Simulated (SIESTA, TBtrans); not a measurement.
# point contact of two Rh(111) tips, apexes (Rh and Rh) 2.71 Å apart as built, 3 x 3 cell (relaxed at zero bias, lead layers held): electron transport, part 3 of 3

The experiment to be met: low-temperature conductance histograms of Rh, Pd, Ir and Pt show a single peak, centred between 1.5 and 2.5 G0, taken as a one-atom contact (Quantum properties of atomic-sized conductors (review, 2002), arXiv cond-mat/0208239). A study of how the conductance of point contact of two Rh(111) tips, apexes (Rh and Rh) 2.71 Å apart as built, 3 x 3 cell (relaxed at zero bias, lead layers held) changes with the level of theory. The current runs along the third cell vector; the first and last atoms are layers of the leads.

SIESTA 5.4.2 and TBtrans 5.4.2; PBE, numerical atomic orbitals (SZP), PseudoDojo norm-conserving files converted to PSML; other levels are named step by step (the session's first sound run).

So far, conductance (G₀): step 5 (T(E) at 0 V, case PBE, SZP, periodic) 1.89; step 7 (case basis SZ) 1.76. Also open channels of the lead: step 5 15.4.

### 8. Self-consistent junction, 0 V, case functional LDA

This step: LDA, numerical atomic orbitals (SZP), PseudoDojo norm-conserving files converted to PSML; periodic run of the junction (SIESTA 5.4.2).

Changed here: functional LDA. The functional moves the levels of the channel against the Fermi level. The electrode was run again at this level first.

File DEV.fdf:

```
SystemLabel DEV
NumberOfAtoms 71
NumberOfSpecies 1
%block ChemicalSpeciesLabel
  1 45 Rh
%endblock ChemicalSpeciesLabel
LatticeConstant 1.0 Ang
%block LatticeVectors
  8.124657 0.000000 0.000000
  4.062328 7.036159 0.000000
  0.000000 0.000000 24.601390
%endblock LatticeVectors
AtomicCoordinatesFormat Ang
%block AtomicCoordinatesAndAtomicSpecies
  0.000000 0.000000 1.105626 1
  1.354109 2.345386 1.105626 1
  2.708219 4.690773 1.105626 1
  2.708219 0.000000 1.105626 1
  4.062328 2.345386 1.105626 1
  5.416438 4.690773 1.105626 1
  5.416438 0.000000 1.105626 1
  6.770547 2.345386 1.105626 1
  8.124657 4.690773 1.105626 1
  1.354109 0.781795 3.316877 1
  2.708219 3.127182 3.316877 1
  4.062328 5.472568 3.316877 1
  4.062328 0.781795 3.316877 1
  5.416438 3.127182 3.316877 1
  6.770547 5.472568 3.316877 1
  6.770547 0.781795 3.316877 1
  8.124657 3.127182 3.316877 1
  9.478766 5.472568 3.316877 1
  2.708219 1.563591 5.528129 1
  4.062328 3.908977 5.528129 1
  5.416438 6.254364 5.528129 1
  5.416438 1.563591 5.528129 1
  6.770547 3.908977 5.528129 1
  8.124657 6.254364 5.528129 1
  8.124657 1.563591 5.528129 1
  9.478766 3.908977 5.528129 1
  10.832876 6.254364 5.528129 1
  5.416492 4.622936 7.673977 1
  4.121186 2.379368 7.674192 1
  6.711826 2.379351 7.673978 1
  5.415982 3.126919 9.796205 1
  5.416027 3.126945 12.608788 1
  5.416556 4.627454 14.730978 1
  4.117524 2.377254 14.730675 1
  6.715771 2.377148 14.730977 1
  2.708219 1.563591 16.862010 1
  4.062328 3.908977 16.862010 1
  5.416438 6.254364 16.862010 1
  5.416438 1.563591 16.862010 1
  6.770547 3.908977 16.862010 1
  8.124657 6.254364 16.862010 1
  8.124657 1.563591 16.862010 1
  9.478766 3.908977 16.862010 1
  10.832876 6.254364 16.862010 1
  0.000000 0.000000 19.073261 1
  1.354109 2.345386 19.073261 1
  2.708219 4.690773 19.073261 1
  2.708219 0.000000 19.073261 1
  4.062328 2.345386 19.073261 1
  5.416438 4.690773 19.073261 1
  5.416438 0.000000 19.073261 1
  6.770547 2.345386 19.073261 1
  8.124657 4.690773 19.073261 1
  1.354109 0.781795 21.284513 1
  2.708219 3.127182 21.284513 1
  4.062328 5.472568 21.284513 1
  4.062328 0.781795 21.284513 1
  5.416438 3.127182 21.284513 1
  6.770547 5.472568 21.284513 1
  6.770547 0.781795 21.284513 1
  8.124657 3.127182 21.284513 1
  9.478766 5.472568 21.284513 1
  2.708219 1.563591 23.495764 1
  4.062328 3.908977 23.495764 1
  5.416438 6.254364 23.495764 1
  5.416438 1.563591 23.495764 1
  6.770547 3.908977 23.495764 1
  8.124657 6.254364 23.495764 1
  8.124657 1.563591 23.495764 1
  9.478766 3.908977 23.495764 1
  10.832876 6.254364 23.495764 1
%endblock AtomicCoordinatesAndAtomicSpecies
XC.Functional LDA
XC.Authors PW92
PAO.BasisSize SZP
PAO.EnergyShift 0.01 Ry
PAO.SplitNorm 0.15
Mesh.Cutoff 250 Ry
ElectronicTemperature 300 K
Spin non-polarized
MaxSCFIterations 200
SCF.MustConverge true
SCF.DM.Tolerance 0.0001
SCF.H.Tolerance 0.001 eV
SCF.Mixer.Method Pulay
SCF.Mixer.Weight 0.05
SCF.Mixer.History 10
WriteMullikenPop 1
%block kgrid.MonkhorstPack
  3 0 0 0.0
  0 3 0 0.0
  0 0 1 0.0
%endblock kgrid.MonkhorstPack
%block TS.Elecs
  Left
  Right
%endblock TS.Elecs
%block TS.Elec.Left
  HS ELEC.TSHS
  chemical-potential Left
  semi-inf-direction -A3
  electrode-position 1
  bulk false
  Eta 0.0001 eV
  Out-of-core true
  tbt.Out-of-core false
%endblock TS.Elec.Left
%block TS.Elec.Right
  HS ELEC.TSHS
  chemical-potential Right
  semi-inf-direction +A3
  electrode-position end -1
  bulk false
  Eta 0.0001 eV
  Out-of-core true
  tbt.Out-of-core false
%endblock TS.Elec.Right
%block TS.ChemPots
  Left
  Right
%endblock TS.ChemPots
%block TS.ChemPot.Left
  mu V/2
  contour.eq
    begin
      C-Left
      T-Left
    end
%endblock TS.ChemPot.Left
%block TS.Contour.C-Left
  part circle
  from -100.0 eV + V/2 to -10 kT + V/2
  points 40
  method g-legendre
%endblock TS.Contour.C-Left
%block TS.Contour.T-Left
  part tail
  from prev to inf
  points 10
  method g-fermi
%endblock TS.Contour.T-Left
%block TS.ChemPot.Right
  mu -V/2
  contour.eq
    begin
      C-Right
      T-Right
    end
%endblock TS.ChemPot.Right
%block TS.Contour.C-Right
  part circle
  from -100.0 eV - V/2 to -10 kT - V/2
  points 40
  method g-legendre
%endblock TS.Contour.C-Right
%block TS.Contour.T-Right
  part tail
  from prev to inf
  points 10
  method g-fermi
%endblock TS.Contour.T-Right
TS.Elecs.Neglect.Principal true
TS.Contours.Eq.Pole 2.5 eV
%block TS.Contours.nEq
  neq
%endblock TS.Contours.nEq
%block TS.Contour.nEq.neq
  part line
  from -|V|/2 - 5 kT to |V|/2 + 5 kT
  delta 0.02 eV
  method mid-rule
%endblock TS.Contour.nEq.neq
SaveElectrostaticPotential true
DM.UseSaveDM true
SolutionMethod diagon
TS.HS.Save true
```

On the command line:

```bash
OMP_NUM_THREADS=1 mpirun -n 8 siesta DEV.fdf > lda.scf0.out
```

Log:

```text
[...]
initatomlists: Number of atoms, orbitals, and projectors:     71   923  1278
siesta: k-grid: Number of k-points = 5
Attempting to read DM from file... Failed...
InitMesh: MESH = 72 x 72 x 240 = 1244160
[...]
iscf     Eharris(eV)        E_KS(eV)     FreeEng(eV)     dDmax    Ef(eV) dHmax(eV)
[...]
scf:   29  -226551.377066  -226551.377057  -226551.641816  0.000088 -3.928122  0.005248
   scf:   30  -226551.377109  -226551.377083  -226551.641820  0.000065 -3.928033  0.004212
   scf:   31  -226551.377100  -226551.377092  -226551.641822  0.000036 -3.927992  0.001080
   scf:   32  -226551.377102  -226551.377097  -226551.641823  0.000019 -3.927999  0.000656
[...]
SCF Convergence by DM+H criterion
max |DM_out - DM_in|         :     0.0000194648
max |H_out - H_in|      (eV) :     0.0006555928
SCF cycle converged after 32 iterations
siesta:         Total = -226551.377097
siesta:         Fermi =      -3.927999
dhscf: Vacuum level (max, mean) =    1.194537    1.025498 eV
Job completed
```

It took 2.1 min on 8 MPI ranks of Arm Neoverse V2, shared host; peak memory 2 GiB.

The largest force on an atom between the electrode layers is 0.94 eV/Å; atoms there that the relaxation held count too.

### 9. T(E) at 0 V, case functional LDA

This step: LDA, numerical atomic orbitals (SZP), PseudoDojo norm-conserving files converted to PSML; Hamiltonian of the periodic cell between leads' self-energies (TBtrans 5.4.2).

File TBT.fdf:

```
TS.Voltage 0 eV
TBT.HS DEV.TSHS
%block TBT.k
  4 0 0 0.0
  0 4 0 0.0
  0 0 1 0.0
%endblock TBT.k
%block TBT.Contour.line
  from -0.62 eV to 0.62 eV
  delta 0.04 eV
  method mid-rule
%endblock TBT.Contour.line
TBT.T.Bulk true
TBT.DOS.Gf true
TBT.T.Eig 5
TBT.Elecs.Eta 0.0001 eV
%include DEV.fdf
```

On the command line:

```bash
OMP_NUM_THREADS=1 mpirun -n 8 tbtrans TBT.fdf > lda.tbt0.out
```

Log:

```text
[set-up: chosen lines alone; mixer, timer, moment and ruler lines and repeats of a warning are left out throughout]
                           *  WELCOME TO TBtrans  *
reinit: Reading from file TBT.fdf
reinit: System Label: DEV
tbt: Number of transport k-points = 10
tbt: Electronic temperature (reference)             =  300.0000 K
tbt: No applied bias
tbt:           >> Electrodes <<
tbt: >> Left
tbt:   Chemical shift                               =    0.000000 eV
tbt:   Electronic temperature                       =  300.000000 K
[...]
tbt:   Electronic temperature                       =  300.000000 K
tbt:   Electrode self-energy imaginary Eta          =  0.1000E-03 eV
ts:              >> TBtrans contour <<
 Left principal cell is perfect!
 Right principal cell is perfect!
Region (17): [A]-device
  [ 28 -- 44 ]
  [ 1 -- 27 ]
  [ 28 -- 32 ]
  [ 45 -- 71 ]
  [ 32 -- 44 ]
Region (2): [TRI] device region
tbt: [memory] sum of electrode and sparse: 33.501 MB
tbt: Estimated file size of DEV.TBT.nc: 1.111 MB
[...]
Currents (ensure entire Fermi function window):
Left -> Right, V [V] / I [A]:  0.00000     V /  0.00000     A
Left -> Right, V [V] / P [W]:  0.00000     V /  0.00000     W
```

Wall time 2.6 min (8 MPI ranks); peak memory 0.85 GiB.

One spin. Table of transmission by energy, zero at the Fermi level:

energy (eV), transmission and a bar from the least value:
```
   -0.600       1.50 ##
   -0.560       1.80 ########
   -0.520       2.19 ################
   -0.480       2.71 ##########################
   -0.440       2.90 ##############################
   -0.400       2.89 ##############################
   -0.360       2.85 #############################
   -0.320       2.73 ###########################
   -0.280       2.81 ############################
   -0.240       2.76 ###########################
   -0.200       2.45 #####################
   -0.160       2.10 ##############
   -0.120       1.97 ###########
   -0.080       1.80 ########
   -0.040       1.85 #########
    0.000       1.83 #########
    0.040       1.87 #########
    0.080       2.09 ##############
    0.120       2.34 ###################
    0.160       2.36 ###################
    0.200       2.33 ###################
    0.240       2.60 ########################
    0.280       2.49 ######################
    0.320       2.25 #################
    0.360       2.34 ###################
    0.400       2.24 #################
    0.440       2.06 #############
    0.480       2.28 ##################
    0.520       2.43 #####################
    0.560       1.85 #########
    0.600       1.40
```

The conductance is 1.88 G0, 0.92 % under that of the case PBE, SZP, periodic. The largest eigenchannels at the Fermi level pass 0.87, 0.54, 0.38 and 0.029 (means over the transverse mesh).

### 10. Levels compared

This step: transmission of one junction over levels of basis, functional and code, with cost (SIESTA post-processed).

The levels are set side by side. They share one geometry, unless a row names other leads, so they differ by the settings that each row names.

Times from shared hosts. Ladder, by row:

```tsv
level	program	T at E_F, sum over listed spins	conductance (G0)	r.m.s. of T(E) from the first row	core-minutes, all zero-bias steps
PBE, SZP, periodic	TBtrans	1.833	1.893	0	42.46
basis SZ	TBtrans	1.728	1.763	0.3167	21.33
functional LDA	TBtrans	1.828	1.875	0.07161	41.4
```

1e-10 stands for smaller values and for energies where a level's lead has no channel. Transmission against energy, zero at the Fermi level:

```tsv
energy (eV)	PBE, SZP, periodic	basis SZ	functional LDA
-0.600	1.50	1.78	1.50
-0.560	1.84	1.94	1.80
-0.520	2.31	2.39	2.19
-0.480	2.84	2.71	2.71
-0.440	2.97	2.92	2.90
-0.400	2.93	2.94	2.89
-0.360	2.92	2.85	2.85
-0.320	2.72	2.87	2.73
-0.280	2.77	2.67	2.81
-0.240	2.60	2.35	2.76
-0.200	2.28	2.03	2.45
-0.160	2.00	1.78	2.10
-0.120	1.92	1.66	1.97
-0.080	1.84	1.57	1.80
-0.040	1.88	1.56	1.85
0.000	1.83	1.73	1.83
0.040	1.89	1.92	1.87
0.080	2.12	2.19	2.09
0.120	2.36	2.05	2.34
0.160	2.36	2.06	2.36
0.200	2.32	2.60	2.33
0.240	2.58	2.63	2.60
0.280	2.51	2.53	2.49
0.320	2.34	2.49	2.25
0.360	2.36	2.57	2.34
0.400	2.24	2.58	2.24
0.440	2.02	2.38	2.06
0.480	2.19	1.71	2.28
0.520	2.53	1.45	2.43
0.560	1.94	1.28	1.85
0.600	1.46	1.14	1.40
```

### 11. Summary of results

| Property | Result |
| --- | --- |
| conductance, PBE, SZP, periodic | 1.89 G₀ |
| conductance, basis SZ | 1.76 G₀ |
| conductance, functional LDA | 1.88 G₀ |
| largest force component left on a free atom in the relaxation shown, at its settings | 0.0393 eV/Å |

The conductance is 1.89 G0 by PBE, SZP, periodic and spans 1.76 (basis SZ) to 1.89 G0 (PBE, SZP, periodic) over the 3 levels of the ladder counted here; side tests aren't counted. So the choice hardly matters here. Against the experiment, the case PBE, SZP, periodic gives 1.89 G0, which agrees; 3 of the 3 cases fall between 1.5 and 2.5 G0. A histogram averages over many geometries, of which this is one. Among rungs that give a conductance the cost spans 21 to 42 core-minutes on shared hosts, where costs within about 30 % count as alike and the number of cycles enters too; among the ladder's rungs the cheapest within 10 % of the conductance by PBE, SZP, periodic is basis SZ, a match at the Fermi level that need not hold over the whole curve. The lower face lies in the electrode layer itself, so the junction's own Hamiltonian is kept there and the leads enter by their self-energies alone. In the case basis SZ T(E) doesn't run one way near the Fermi level; it lies from 1.6 to 2.2 within 0.08 eV. The transverse mesh and the energy step were not refined, so the conductance is not shown to be converged. After the relaxation the apexes stand 2.81 Å apart. Of the session's 11 records, 2 are not shown: repeated electrode runs and relaxations, cycles of the same form as earlier ones, some side tests of settings, or summaries that rest on unsound runs.

[Logs are printed without paths, hosts, clocks, repeated set-up lines and the standing remarks that a program may print on its own settings, such as how far it seeks lower states.]

[Hosts, paths, dates, database ids (printed as entryN), source tags and the programs' standing remarks are cut or masked in the printed files.]

[The hand estimate by Mott's formula is printed only where it lies within 25 % of the full integral.]
